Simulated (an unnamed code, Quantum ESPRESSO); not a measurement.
# K2Se (Fm-3m): the LO frequency by hand

How high does the longitudinal optical mode of K2Se (Fm-3m) lie, given the transverse one, the Born charge and ε∞?

Method: DFT LDA, scalar-relativistic, plane waves, PseudoDojo norm-conserving pseudopotentials, in Quantum ESPRESSO 7.5.

### 1. The relaxed structure

The structure is cubic, space group Fm-3m (No. 225). Conventional cell: a = 7.451 Å, b = 7.451 Å, c = 7.451 Å, α = 90.00°, β = 90.00°, γ = 90.00°. Nearest to K lie 4 Se at 3.23 Å. Se has 8 K at 3.23 Å nearest. Farther neighbours and most contacts between anions are not listed.

As a file:

```cif
data_structure
_symmetry_space_group_name_H-M 'Fm-3m'
_symmetry_Int_Tables_number 225
_cell_length_a 7.4511
_cell_length_b 7.4511
_cell_length_c 7.4511
_cell_angle_alpha 90.000
_cell_angle_beta 90.000
_cell_angle_gamma 90.000
_cell_volume 413.68
loop_
_atom_site_label
_atom_site_type_symbol
_atom_site_symmetry_multiplicity
_atom_site_Wyckoff_symbol
_atom_site_fract_x
_atom_site_fract_y
_atom_site_fract_z
_atom_site_occupancy
K1 K 8 c 0.75000 0.25000 0.75000 1
Se1 Se 4 a 0.00000 0.00000 0.00000 1
```

This is the cell after its relaxation at this level of theory, not the database cell from which that began.

### 2. What the response run gave

A linear-response run on the relaxed cell, with the response to an electric field; only its zone-centre results are used. Cutoff 78 Ry, k mesh 6×6×6.

Output:

```text
[banners, grids, parts of the stress and lines that vanish by symmetry left out]
Program PHONON v.7.5
     Reading xml data from directory:

[...]
Exchange-correlation= PW
                           (   1   4   0   0   0   0   0)
[...]
kinetic-energy cut-off    =      78.0000  Ry
     charge density cut-off    =     312.0000  Ry
     convergence threshold     =      1.0E-18
[...]
Exchange-correlation= PW
                           (   1   4   0   0   0   0   0)
[...]
q = (   0.0000000   0.0000000   0.0000000 )
     49 Sym.Ops. (with q -> -q+G )
     G cutoff =  783.4345  (  64767 G-vectors)     FFT grid: ( 60, 60, 60)
     number of k points=    16
[...]
Mode symmetry, O_h (m-3m)  point group:
[...]
Dielectric constant
[...]
End of electric fields calculation
          Dielectric constant in cartesian axis
          (       3.441310501      -0.000000000      -0.000000000 )
          (       0.000000000       3.441310501      -0.000000000 )
          (      -0.000000000       0.000000000       3.441310501 )
          Effective charges (d Force / dE) in cartesian axis without acoustic sum rule applied (asr)
           atom    1  K     Mean Z*:        0.93005
      Ex  (        0.93005        0.00000       -0.00000 )
      Ey  (        0.00000        0.93005        0.00000 )
      Ez  (       -0.00000        0.00000        0.93005 )
           atom    2  K     Mean Z*:        0.93005
      Ex  (        0.93005       -0.00000       -0.00000 )
      Ey  (       -0.00000        0.93005        0.00000 )
      Ez  (       -0.00000        0.00000        0.93005 )
           atom    3  Se    Mean Z*:       -1.86197
      Ex  (       -1.86197        0.00000        0.00000 )
      Ey  (        0.00000       -1.86197        0.00000 )
      Ez  (       -0.00000        0.00000       -1.86197 )
          Effective charges Sum: Mean:       -0.00188
[...]
Effective charges (d Force / dE) in cartesian axis with asr applied:
           atom    1  K     Mean Z*:        0.93067
[...]
atom    2  K     Mean Z*:        0.93067
[...]
atom    3  Se    Mean Z*:       -1.86134
[...]
Representation #   1 modes #   1   2   3
[...]
End of self-consistent calculation
     Convergence has been achieved
     Representation #   2 modes #   4   5   6
[...]
End of self-consistent calculation
     Convergence has been achieved
     Representation #   3 modes #   7   8   9
[...]
End of self-consistent calculation
     Convergence has been achieved
[...]
Dielectric constant in cartesian axis
          (       3.441310501      -0.000000000      -0.000000000 )
          (       0.000000000       3.441310501      -0.000000000 )
          (      -0.000000000       0.000000000       3.441310501 )
          Effective charges (d Force / dE) in cartesian axis without acoustic sum rule applied (asr)
           atom    1  K     Mean Z*:        0.93005
      Ex  (        0.93005        0.00000       -0.00000 )
      Ey  (        0.00000        0.93005        0.00000 )
      Ez  (       -0.00000        0.00000        0.93005 )
           atom    2  K     Mean Z*:        0.93005
      Ex  (        0.93005       -0.00000       -0.00000 )
      Ey  (       -0.00000        0.93005        0.00000 )
      Ez  (       -0.00000        0.00000        0.93005 )
           atom    3  Se    Mean Z*:       -1.86197
      Ex  (       -1.86197        0.00000        0.00000 )
      Ey  (        0.00000       -1.86197        0.00000 )
      Ez  (       -0.00000        0.00000       -1.86197 )
          Effective charges Sum: Mean:       -0.00188
[...]
Effective charges (d Force / dE) in cartesian axis with asr applied:
           atom    1  K     Mean Z*:        0.93067
[...]
atom    2  K     Mean Z*:        0.93067
[...]
atom    3  Se    Mean Z*:       -1.86134
[...]
q = (    0.000000000   0.000000000   0.000000000 )
[...]
freq (    1) =      -0.078532 [THz] =      -2.619533 [cm-1]
     freq (    2) =      -0.078532 [THz] =      -2.619533 [cm-1]
     freq (    3) =      -0.078532 [THz] =      -2.619533 [cm-1]
     freq (    4) =       3.819795 [THz] =     127.414661 [cm-1]
     freq (    5) =       3.819795 [THz] =     127.414661 [cm-1]
     freq (    6) =       3.819795 [THz] =     127.414661 [cm-1]
     freq (    7) =       4.000865 [THz] =     133.454498 [cm-1]
     freq (    8) =       4.000865 [THz] =     133.454498 [cm-1]
     freq (    9) =       4.000865 [THz] =     133.454498 [cm-1]
[...]
Mode symmetry, O_h (m-3m)  point group:
     freq (   1-   3) =         -2.6  [cm-1]   --> T_1u G_15  G_4- I
     freq (   4-   6) =        127.4  [cm-1]   --> T_2g G_25' G_5+ R
     freq (   7-   9) =        133.5  [cm-1]   --> T_1u G_15  G_4- I

   JOB DONE.
```

```csv
quantity,value
cell volume Ω (Å³),103.419
mass of K (u),39.098
mass of Se (u),78.971
"Born charge of K, raw (e)",0.930
"Born charge of Se, raw (e)",-1.862
ε∞,3.441
ω(TO) after the sum rule (cm⁻¹),133.5
```

### 3. The calculation

The charges must sum to zero over the cell; taking off their mean, -0.001 e, leaves Z* = -1.861 e on Se. In the polar mode Se moves against the two K, so the reduced mass is μ = 78.97 × 78.20 / 157.17 = 39.291 u.

A longitudinal wave builds up a field that adds to the restoring force: ω(LO)² = ω(TO)² + 4π Z*² / (μ Ω ε∞), in Hartree atomic units. With μ = 71623 electron masses and Ω = 697.91 bohr³ the second term is 2.5310e-07 Ha², or 12191 cm⁻² (1 Ha = 219474.6 cm⁻¹).

So ω(LO) = √(17817 + 12191) = 173.2 cm⁻¹, and by the Lyddane-Sachs-Teller relation ε₀ = ε∞ (ω(LO)/ω(TO))² = 5.80.

### 4. Check against the program

The analysis program adds the same non-analytic term to the full matrix, here for q along (1 0 0).

Output:

```text
[banners, grids, parts of the stress and lines that vanish by symmetry left out]
[banner, memory and clock lines left out]
Program DYNMAT v.7.5

     Reading Dynamical Matrix from file g.dyn
     ...Force constants read
     ...epsilon and Z* read

     Polarizability (A^3 units)
     multiply by 0.551338 for Clausius-Mossotti correction
        20.091543    0.000000   -0.000000
        -0.000000   20.091543    0.000000
        -0.000000   -0.000000   20.091543

     IR activities are in (D/A)^2/amu units

# mode   [cm-1]    [THz]      IR
    1     -0.00   -0.0000    0.0000
    2     -0.00   -0.0000    0.0000
[...]
8    133.48    4.0016    2.0344
    9    173.23    5.1933    2.0344

[end of the log left out, with the tail of the file of modes that dynmat.x writes under the same name]
```

ε₀ comes from the program's run without a direction of q.

| quantity | by hand | program |
| --- | --- | --- |
| ω(LO) (cm⁻¹) | 173.2 | 173.2 |
| ε₀ | 5.80 | 5.80 |

### 5. What came out

```
TO mode                    : 133.5 cm⁻¹
LO mode                    : 173.2 cm⁻¹
static dielectric constant : 5.796
```

The LO mode of K2Se (Fm-3m) lies at 173 cm⁻¹, 40 cm⁻¹ above the TO mode; the formula meets the program within 0.1 cm⁻¹, as it must for a cubic crystal with one polar mode. ω(LO)² − ω(TO)² goes with Z*²/ε∞: an error of 5 % in ε∞ would move the LO mode by 1.7 cm⁻¹, and semilocal functionals tend to overestimate ε∞. These are harmonic values at zero temperature, at the volume of this functional, for the structure held cubic; stability elsewhere in the zone is no part of this calculation.

Wall times in the study that this comes from, which may hold more runs than are used here (LDA, K2Se, 3 atoms, k-mesh 6×6×6, cutoff 78 Ry), on shared hosts:

| program | run | hardware | runs | wall time |
| --- | --- | --- | --- | --- |
| Quantum ESPRESSO's pw.x | SCF | 4 MPI ranks of Arm Neoverse V1 | 1 | 20 s |
| Quantum ESPRESSO's ph.x | phonons by linear response | 4 MPI ranks of Arm Neoverse V1 | 1 | 15 min |
| Quantum ESPRESSO's dynmat.x | zone-centre modes, IR and Raman | 1 thread of Arm Neoverse V1 | 2 | 0.47 to 0.51 s each |

Each time is that of one step. Some steps read the files of earlier runs, which need not all be listed here.

[Host names and launcher messages were left out of these logs when they were recorded.]

[Logs are printed without paths, hosts, clocks, repeated set-up lines and the standing remarks that a program may print on its own settings, such as how far it seeks lower states.]

[Hosts, paths, dates, database ids (printed as entryN), source tags and the programs' standing remarks are cut or masked in the printed files.]
